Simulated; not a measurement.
# TiSi2 with a Si vacancy: spectral function in the small cell's zone, part 3 of 3

Aim: the bands of TiSi2 with a Si vacancy unfolded onto the small cell's zone, to see what the defect does to them.

DFT, PBE, plane-wave PAW, default files, scalar-relativistic.

So far. Step 2 (The host crystal): The DOS rests on a finite mesh, so a small value at the Fermi level is uncertain. At the Fermi level the DOS is 1.35 states/eV a cell, and on the broadened curves Ti 3d holds 73 % of the total there. Step 4 (Unfolding onto the small cell): The largest force component on a free atom is 0.006 eV/Å, so the atoms are at rest for these settings too. At the Fermi level the DOS is 7.33 states/eV a cell, and on the broadened curves Ti 3d holds 73 % of the total there.

**5. Other settings**

This step: DFT, PBE, plane-wave PAW, default files, scalar-relativistic; changed: scf.initial_density.chi_scale = 0.1, hamiltonian.dispersion = "d3bj", basis.ecutwfc = "800 eV".

Some settings are changed to see whether the read-outs move.

input.yaml reads:

```yaml
crystal:
  lattice:
    - [-1.765105025, -6.759281535, 0.0]
    - [7.0604201, 0.0, 0.0]
    - [3.53021005, 0.0, 7.13034794]
  atoms:
    - { symbol: Ti, position: [0.1999856951, 0.9837212387, 0.1322805517] }
    - { symbol: Ti, position: [0.2031664603, 0.4892301596, 0.1236117266] }
    - { symbol: Ti, position: [0.1999856951, 0.2410017904, 0.6177194483] }
    - { symbol: Ti, position: [0.2031664603, 0.7378418862, 0.6263882734] }
    - { symbol: Ti, position: [0.7941589711, 0.261764987, 0.3737537634] }
    - { symbol: Ti, position: [0.7941589711, 0.7605187504, 0.3762462366] }
    - { symbol: Ti, position: [0.80137823, 0.5203642245, 0.875] }
    - { symbol: Ti, position: [0.7980155732, 0.0046945844, 0.875] }
    - { symbol: Si, position: [0.5018432886, 0.304220612, 0.1151825329] }
    - { symbol: Si, position: [0.5017677575, 0.8312753911, 0.1154979438] }
    - { symbol: Si, position: [0.5018432886, 0.5444031449, 0.6348174671] }
    - { symbol: Si, position: [0.5017677575, 0.0717733349, 0.6345020562] }
    - { symbol: Si, position: [0.4981912433, 0.931758405, 0.3856823675] }
    - { symbol: Si, position: [0.4981912433, 0.4424407725, 0.3643176325] }
    - { symbol: Si, position: [0.4998407185, 0.6873640917, 0.875] }
    - { symbol: Si, position: [0.873560411, 0.1573957569, 0.1195053945] }
    - { symbol: Si, position: [0.8844641406, 0.659851464, 0.1248053594] }
    - { symbol: Si, position: [0.873560411, 0.4019011515, 0.6304946055] }
    - { symbol: Si, position: [0.8844641406, 0.9096568234, 0.6251946406] }
    - { symbol: Si, position: [0.1150061949, 0.0927030482, 0.3724267345] }
    - { symbol: Si, position: [0.1150061949, 0.5901297826, 0.3775732655] }
    - { symbol: Si, position: [0.1282745321, 0.3370520135, 0.875] }
    - { symbol: Si, position: [0.1288322613, 0.8515939966, 0.875] }
kpoints:
  mp_grid: { grid: [4, 6, 6] }
scf:
  occupations: { method: fermi_dirac, width: 0.05 }
  n_extra_bands: 24
  initial_density: { chi_scale: 0.1 }
hamiltonian:
  xc: pbe
  pseudopotentials: { kind: paw }
  dispersion: d3bj
output:
  forces: true
  stress: true
  eigenstates:
    kpoints:
      - [0.0, 0.0, 0.0]
      - [-0.25, 0.0, 0.0]
      - [-0.5, 0.0, 0.0]
      - [0.441762, 0.232952, 0.116476]
      - [0.383524, 0.465904, 0.232952]
      - [0.325286, -0.301144, 0.349428]
      # [... 6 more points ...]
      - [0.0, 0.0, -0.25]
      - [-0.267048, 0.068192, -0.465904]
    e_range: [-9.0, 4.0]
    unfold: { supercell_matrix: [[0, -1, 0], [2, 2, 0], [1, 1, 2]] }
basis:
  ecutwfc: "800 eV"
```

The run is started by

```console
> dft run input.yaml --threads 2 --pin off --max-ram 6144MiB --backend cpu --events-out ev --progress --plain --runs-dir out
```

Numbers of over 12 decimals in the logs are rounded to 6 here.

The log of the run:

```text
[...]
Crystal: 23 atoms, lattice volume = 340.284 Å³
Basis set: ecut = 800 eV, 17463 PW (Γ), exchange–correlation on 144×144×150 points (8 copies of the dense FFT grid, shifted against one another)
Bands: 102, of which v1, the nominal top of the filled ones, is band 78 counted from 1 (77 counted from 0)
Symmetry: 2 space group operations
[...]
k-points: 47 of 144 (time reversal used)
[...]
SCF iter   1: F=—  HF=-29560.933457 eV  |F-HF|=—  |Δ(HF+E_count)|=         —  Δρ=3.47e-2  dr2=1.13e1  ethr=3.10e-3  ⟨swp⟩=6.6  Hψ=21404  notcnv=0  defer=33
[...]
SCF iter   9: F=-29558.579602 eV  HF=-29558.579602 eV  |F-HF|=1.24e-8  |Δ(HF+E_count)|=   2.51e-8  Δρ=2.78e-6  dr2=2.60e-8  ethr=6.41e-11  ⟨swp⟩=15.9  Hψ=23978  notcnv=0
SCF 1 converged in 9 iterations: F = -29558.579602 eV  dr2 = 2.60e-8
[...]
SCF converged after 9 iterations
Free energy (F): -29558.579602 eV
[...]
Internal energy: -29558.518648 eV  (E = F + TS)
E sigma→0 (E₀):  -29558.549125 eV
Entropy (-TS):   -0.060954 eV (-2.650 meV/atom)
Fermi energy:    12.052204 eV
[...]
--- Forces (eV/Å), atoms counted from 1 ---
  atom   1  Ti    -0.00142312    -0.01590246     0.00174183
  atom   2  Ti    -0.00035944    -0.01035065     0.00833593
  atom   3  Ti    -0.00142312    -0.01590246    -0.00174183
  atom   4  Ti    -0.00035944    -0.01035065    -0.00833593
  atom   5  Ti    -0.00026530     0.00401094    -0.00041389
  atom   6  Ti    -0.00026530     0.00401094     0.00041389
  atom   7  Ti    -0.00213160     0.01634894     0.00000000
  atom   8  Ti     0.00456877     0.02278076     0.00000000
  atom   9  Si    -0.00328576    -0.00255937    -0.00065008
  atom  10  Si     0.00285467    -0.00204542    -0.00145967
  atom  11  Si    -0.00328576    -0.00255937     0.00065008
  atom  12  Si     0.00285467    -0.00204542     0.00145967
  atom  13  Si     0.00002696     0.00514757     0.00110838
  atom  14  Si     0.00002696     0.00514757    -0.00110838
  atom  15  Si    -0.00023487     0.00006689     0.00000000
  atom  16  Si     0.00370730    -0.00056493     0.00361796
  atom  17  Si    -0.00331445    -0.00924888     0.00665487
  atom  18  Si     0.00370730    -0.00056493    -0.00361796
  atom  19  Si    -0.00331445    -0.00924888    -0.00665487
  atom  20  Si     0.00105966     0.01124156    -0.00050034
  atom  21  Si     0.00105966     0.01124156     0.00050034
  atom  22  Si     0.00081692    -0.00084205     0.00000000
  atom  23  Si    -0.00101884     0.00218229     0.00000000
  max |Σ_I F_I| component: 6.46e-6 eV/Å
--- Stress (GPa, compression-positive) ---
       -5.772308       0.111850       0.000000
        0.111850      -6.056127       0.000000
        0.000000       0.000000      -6.004508
  P = ⅓ Tr σ = -5.9443 GPa (-59.443 kbar)
--- Band table (eV; the first three rows and the last of 47) ---
  k-point 0: bands = [... 74 lower, 10.9493, 11.2856, 11.7160, 12.5267, 12.7292, 12.8441, 13.1113, 13.2904, ... 20 higher]
  k-point 1: bands = [... 74 lower, 11.0830, 11.5145, 11.7312, 12.3981, 12.6054, 12.7802, 12.9319, 13.0257, ... 20 higher]
  k-point 2: bands = [... 74 lower, 11.5149, 11.7775, 11.9207, 12.0877, 12.4652, 12.6147, 12.6423, 12.7384, ... 20 higher]
  k-point 46: bands = [... 74 lower, 11.4657, 11.6789, 11.7935, 12.0327, 12.0695, 12.2440, 12.4475, 12.8458, ... 20 higher]
```

Wall time 6.4 min (2 threads of Arm Neoverse V2, shared host); peak memory 3.2 GiB; 13 min of CPU time.

This step gave:

| Quantity | Value |
| --- | --- |
| free energy | -29558.5796 eV |
| energy at zero smearing | -29558.5491 eV |
| pressure | -5.944 GPa |

A(k,E), total over k along the path and E. Zero: Fermi level.

Values in eV⁻¹, 12 rows by 16 columns, each cell a mean:
```
2.3 1.3 1.7 1.4 3.5 2.7 2.0 3.2 2.7 3.2 3.3 2.3 3.8 4.0 4.6 2.6
3.1 3.3 1.8 1.8 1.3 2.5 3.2 2.6 1.7 2.3 2.0 1.8 0.5 0.4 0.7 1.8
1.0 1.5 3.0 2.7 2.2 0.9 1.0 1.1 2.3 1.6 1.3 0.3 0.2 0.2 0.3 1.2
1.0 1.2 1.3 1.6 2.1 2.8 1.7 0.9 1.1 1.0 1.2 0.9 0.3 0.3 0.8 0.9
4.1 3.0 1.4 1.0 0.8 1.5 2.8 4.2 3.5 3.1 2.2 1.4 1.5 1.5 1.5 1.9
2.2 2.2 2.7 1.9 1.9 2.1 2.3 2.1 1.2 0.4 1.4 1.6 2.1 2.6 3.7 2.6
0.8 0.6 0.5 1.2 1.3 0.4 0.5 0.6 0.5 0.6 0.3 2.3 2.4 2.1 1.6 1.7
0.1 0.6 0.8 0.5 0.3 0.4 0.7 0.3 0.6 0.4 1.1 1.4 0.5 0.9 0.5 0.1
0.1 0.4 1.3 1.6 1.5 1.0 0.3 0.1 0.6 0.9 1.0 0.6 1.6 1.0 0.1 0.1
0.1 0.6 0.5 0.3 0.3 0.7 0.1 0.1 0.5 0.8 0.1 0.3 0.6 0.4 0.1 0.1
0.4 0.3 0.1 0.5 0.1 0.5 0.5 0.1 0.6 0.5 1.2 1.4 1.1 1.3 0.4 0.1
0.7 0.1 0.1 0.2 0.8 0.5 0.6 0.9 0.5 1.1 0.7 1.2 2.0 2.0 2.1 1.0
```
Columns: k along the path (Å⁻¹) from 0 to 4.91 (not evenly spaced); rows upwards: E (eV) from -8.7 to 2.56.

Peaks of A(k,E) at the labelled points: for each region the eleven nearest the zero at most, each over 6 % of that point's highest, and the highest may be left out; weight and spread sum the levels within three half widths or 0.3 eV, so near peaks share levels. Peaks of the spectral function, the first 40 of 86 rows:

```csv
point,weight on,E (eV),A (1/eV),weight near the peak,rms spread of levels (eV)
Γ,total,-2.16,6.46,2.271,0.086
Γ,total,-1.74,9.912,3.571,0.126
Γ,total,-1.5,3.658,3.308,0.162
Γ,total,-1.36,3.149,1.22,0.127
Γ,total,-0.76,1.166,0.227,0
Γ,total,-0.34,0.894,0.179,0
Γ,total,0.68,4.143,1.035,0.051
Γ,total,1.06,4.665,2.281,0.138
Γ,total,1.3,5.199,2.349,0.136
Γ,total,1.78,4.646,1.515,0.106
Γ,total,1.98,2.387,1.572,0.127
Y,total,-2.36,2.455,1.547,0.152
Y,total,-2.14,5.397,2.556,0.16
Y,total,-1.84,3.489,2.248,0.172
Y,total,-1.64,4.017,2.096,0.185
Y,total,-1.34,2.91,1.497,0.181
Y,total,-1.14,1.553,1.051,0.203
Y,total,-0.8,3.175,0.85,0.034
Y,total,-0.1,1.866,0.418,0.011
Y,total,0.62,4.348,1.126,0.059
Y,total,1.12,10.37,3.164,0.063
Y,total,2.46,3.759,1.209,0.087
C_0,total,-1.22,2.86,1.233,0.12
C_0,total,-1.06,2.881,1.394,0.144
C_0,total,-0.84,1.704,0.841,0.12
C_0,total,-0.44,2.673,1.929,0.126
C_0,total,-0.28,3.872,2.401,0.142
C_0,total,-0.16,4.993,2.401,0.142
C_0,total,0.24,1.945,0.936,0.188
C_0,total,0.54,2.469,0.943,0.16
C_0,total,0.92,1.156,0.322,0.105
C_0,total,1.56,3.714,1.29,0.078
C_0,total,1.72,3.665,2.015,0.133
SIGMA_0,total,-1.22,2.86,1.233,0.12
SIGMA_0,total,-1.06,2.881,1.394,0.144
SIGMA_0,total,-0.84,1.704,0.841,0.12
SIGMA_0,total,-0.44,2.673,1.929,0.126
SIGMA_0,total,-0.28,3.872,2.401,0.142
SIGMA_0,total,-0.16,4.993,2.401,0.142
SIGMA_0,total,0.24,1.945,0.936,0.188
```

Levels are drawn here with a half width of 0.08 eV, so heights of A(k,E) don't compare between steps with other widths.

**6. Outcome**

```yaml
least_gap_of_the_main_run_on_its_meshes_and_path: under 0.05 eV or none
weight_of_the_stored_levels_near_the_edges_6_ev_each_way_at_most_held_by_levels_of_under_half_a_state: 41 %, in 23.6 levels a point
strongest_listed_peak_within_13_ev_of_the_zero_at_1486p7_ev: 2.1 eV binding, led by Si 3p
strongest_listed_peak_within_13_ev_of_the_zero_at_21p2_ev: 1.8 eV binding, mostly Ti 3d
ti_3d_centre_of_the_filled_part: -2.41 eV (3.2 states an atom)
```

**Reading.** In TiSi2 with a Si vacancy, 30 % of the unfolded weight of the stored levels near the edges (6 eV each way at most) lies in levels of weight 0.8 or more, which follow one band of the small cell, and 41 % in levels under 0.5 (counting the strongest levels, 40 or so a point); close or degenerate levels can share a band's weight without a visible splitting, and the cell has no clear gap on its mesh. At 21.2 eV the valence spectrum has its highest listed peak within 10.8 eV at 1.8 eV (Ti 3d). At 1486.7 eV the valence spectrum has its highest listed peaks within 13 eV at 2.1 eV (mixed, Si 3p leading), 4.7 eV (Si 3s), 7.2 eV (Si 3s) and 9.9 eV (Si 3s). The shell named is the one with most of the intensity, cross sections included, not always the one with most states there. In the main run, from 1486.7 eV towards hard X-rays the Si 3s share grows by 21 points, as its cross section falls more slowly with photon energy than those of the shells it gains on. The structure comes from a computed Materials Project entry, not from a measurement. Point labels of the unfolded spectra are those of the small cell's ideal zone; band tables of other cells use their own zones, and a strained cell shifts the points a little. One cell of 23 atoms and one direction of each star were sampled; over many such cells the split levels would merge into broadened bands.

[Logs are printed without paths, hosts, clocks, repeated set-up lines and the standing remarks that a program may print on its own settings, such as how far it seeks lower states.]

[Hosts, paths, dates, database ids (printed as entryN), source tags and the programs' standing remarks are cut or masked in the printed files.]

[Maps of the electrostatic potential energy from the program leave out the sawtooth potential of an applied field or a dipole correction, so their vacuum need not be flat; work functions include it.]
